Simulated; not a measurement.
# BP (F-43m): modes against uniaxial strain along [110], part 3 of 3

Aim: how do the optical modes of BP (F-43m) shift and split under this strain?

DFT PBE, scalar-relativistic, plane waves, PAW; PAW set soft_1.

So far, mean static dielectric tensor (ions relaxed, fixed cell): step 4 (modes at rest) 9.26.

**8. Zone-centre modes of the member: uniaxial strain of -4 % along [110]**

The zone-centre modes follow for uniaxial strain of -4 % along [110].

Input file input.yaml:

```yaml
crystal:
  lattice:
    - [-0.0462204732, 2.2293617215, 2.2932884815]
    - [2.2293617215, -0.0462204732, 2.2932884815]
    - [2.1831412483, 2.1831412483, 0.0]
  atoms:
    - { symbol: B, position: [0.0018668147, 0.0018668147, -0.0018668147] }
    - { symbol: P, position: [0.7481331853, 0.7481331853, 0.7518668147] }
kpoints:
  mp_grid: { grid: [12, 12, 12] }
hamiltonian:
  xc: pbe
  pseudopotentials: { kind: paw, paw: { folder: soft_1 } }
scf:
  occupations: { method: fixed }
output:
  eigenvalues: true
phonons:
  method: dfpt
```

The run is started by

```console
> dft run input.yaml --threads 4 --pin off --max-ram 10240MiB --backend cpu --events-out ev --progress --plain --runs-dir out
```

Numbers of over 12 decimals in the logs are rounded to 6 here.

Log:

```text
[...]
Crystal: 2 atoms, lattice volume = 22.786 Å³
Basis set: ecut = 420 eV, 443 PW (Γ), exchange–correlation on 48×48×48 points (8 copies of the dense FFT grid, shifted against one another)
Bands: 8, of which v1, the nominal top of the filled ones, is band 4 counted from 1 (3 counted from 0)
Symmetry: 4 space group operations
k-points: 476 of 1728 (irreducible under 2 space group operations, time reversal used)
[...]
SCF converged after 8 iterations
Free energy (F): -912.400529 eV
[...]
Internal energy: -912.400529 eV  (E = F + TS)
E sigma→0 (E₀):  -912.400529 eV
Fermi energy:    9.914926 eV
[...]
--- Band table (eV; the first three rows and the last of 476) ---
[...]
ASR residual: 7.685e-5 → 0.000e0 eV/Å²; symmetrization residual: 4.146e-7 eV/Å²
  ASR residual per site (eV/Å²): 7.68e-5 1.68e-5
  Γ frequencies (cm⁻¹): 0.00 0.00 0.00 803.99 824.10 843.01
[...]
```

Wall time 7.7 s (4 threads of Arm Neoverse V2, shared host); peak memory 0.5 GiB.

Numbers from this step:

* sum-rule residual before enforcement: 7.68e-5 eV/Å²
* highest optical mode at the zone centre (no LO-TO term): 843.0 cm⁻¹
* lowest optical zone-centre mode: 804.0 cm⁻¹

Without the LO-TO term. Patterns of degenerate modes are one choice out of their space. The modes at Γ (shares of kinetic energy by element, %):

```csv
mode,frequency (cm⁻¹),symmetry,B %,P %
1,0.0,acoustic,26,74
2,0.0,acoustic,26,74
3,0.0,acoustic,26,74
4,804.0,B2,74,26
5,824.1,A1,74,26
6,843.0,B1,74,26
```

Without the LO-TO term the lowest optical mode is real, 804 cm⁻¹, and the highest lies at 843.0 cm⁻¹.

**9. All members side by side**

The members are set side by side, also those not shown above.

Stress is positive in compression; energies are extrapolated to zero smearing, and E0 is that at rest; the edges not held and the atoms are relaxed in each cell. State of the crystal along the series:

```csv
strain (%),stress along the axis (GPa),free strain along [-110] (%),free strain along [001] (%),E - E0 (meV/atom),gap on mesh (eV)
-4,16.77,0.06494,0.8435,23.89,0.7611
-3,12.24,0.04767,0.6362,13.18,0.8956
-2,7.938,0.03248,0.4241,5.747,1.021
-1,3.864,0.01781,0.213,1.413,1.139
0,0.007948,0,0,0,1.249
1,-3.641,-0.01469,-0.2098,1.347,1.147
2,-7.084,-0.03137,-0.4237,5.28,1.031
3,-10.33,-0.04732,-0.6384,11.65,0.9086
4,-13.38,-0.0599,-0.8535,20.29,0.7679
```

Without the LO-TO term; optical modes are counted from below at rest and tracked from member to member by their patterns, and modes that stay within 0.3 cm⁻¹ of each other stand once; labels, where given, are those at rest; the edges not held and the atoms are relaxed in each cell. Optical modes along the series:

```
strain (%)  optical mode 1 T2, moving along [110] (cm⁻¹)  optical mode 2 T2, moving along [001] (cm⁻¹)  optical mode 3 T2, moving along [-110] (cm⁻¹)
        -4                                           843                                         824.1                                            804
        -3                                         833.2                                         817.7                                          802.6
        -2                                         822.6                                         811.5                                          801.4
        -1                                         811.4                                         805.4                                          800.4
         0                                         799.6                                         799.6                                          799.6
         1                                         787.1                                         793.9                                          798.9
         2                                           774                                         788.5                                          798.5
         3                                         760.4                                         783.3                                          798.3
         4                                         746.4                                         778.2                                          798.1
```

Value and slope at zero strain of a cubic (a lower polynomial where under five rows exist) through the rows within 2 % of rest. Slopes at rest:

| mode | frequency (cm⁻¹) | shift per percent of strain (cm⁻¹) | shift per GPa of compressive stress (cm⁻¹) |
| --- | --- | --- | --- |
| optical mode 1 T2, moving along [110] | 799.6 | -12.18 | 3.25 |
| optical mode 2 T2, moving along [001] | 799.6 | -5.75 | 1.53 |
| optical mode 3 T2, moving along [-110] | 799.6 | -0.72 | 0.19 |

**10. Outcome**

```yaml
members: 9
highest_optical_mode_at_the_zone_centre_no_lo_to_term_at_rest: 799.6 cm⁻¹
young_s_modulus_along_110: 375 GPa
optical_mode_1_t2_moving_along_110_shift_per_percent: -12.18 cm⁻¹
optical_mode_2_t2_moving_along_001_shift_per_percent: -5.75 cm⁻¹
optical_mode_3_t2_moving_along_minus_110_shift_per_percent: -0.72 cm⁻¹
```

What this shows: The stress changes by 3.75 GPa for each percent, a Young’s modulus of 375 GPa along [110]. For each percent the free edges respond with -0.02 % along [-110] and -0.21 % along [001]. The strain lowers the symmetry: the level at 799.6 cm⁻¹ splits, into 843.0, 824.1 and 804.0 cm⁻¹ at -4 %. The fastest shift in the table of slopes is -12.2 cm⁻¹ for each percent (optical mode 1 T2, moving along [110]), or 3.2 cm⁻¹ for each GPa of compressive stress. For small strain, the measured shift of a line that Raman or infrared light can see, divided by its slope, estimates the stress, if the state of stress is of this kind. For infrared-active modes these slopes hold for the transverse lines; longitudinal ones carry the field and shift otherwise. These are harmonic frequencies at zero temperature: anharmonic shifts, linewidths and thermal expansion are left out. Only the zone centre was solved, so an instability at another wavevector cannot show here.

[Logs are printed without paths, hosts, clocks, repeated set-up lines and the standing remarks that a program may print on its own settings, such as how far it seeks lower states.]

[Hosts, paths, dates, database ids (printed as entryN), source tags and the programs' standing remarks are cut or masked in the printed files.]
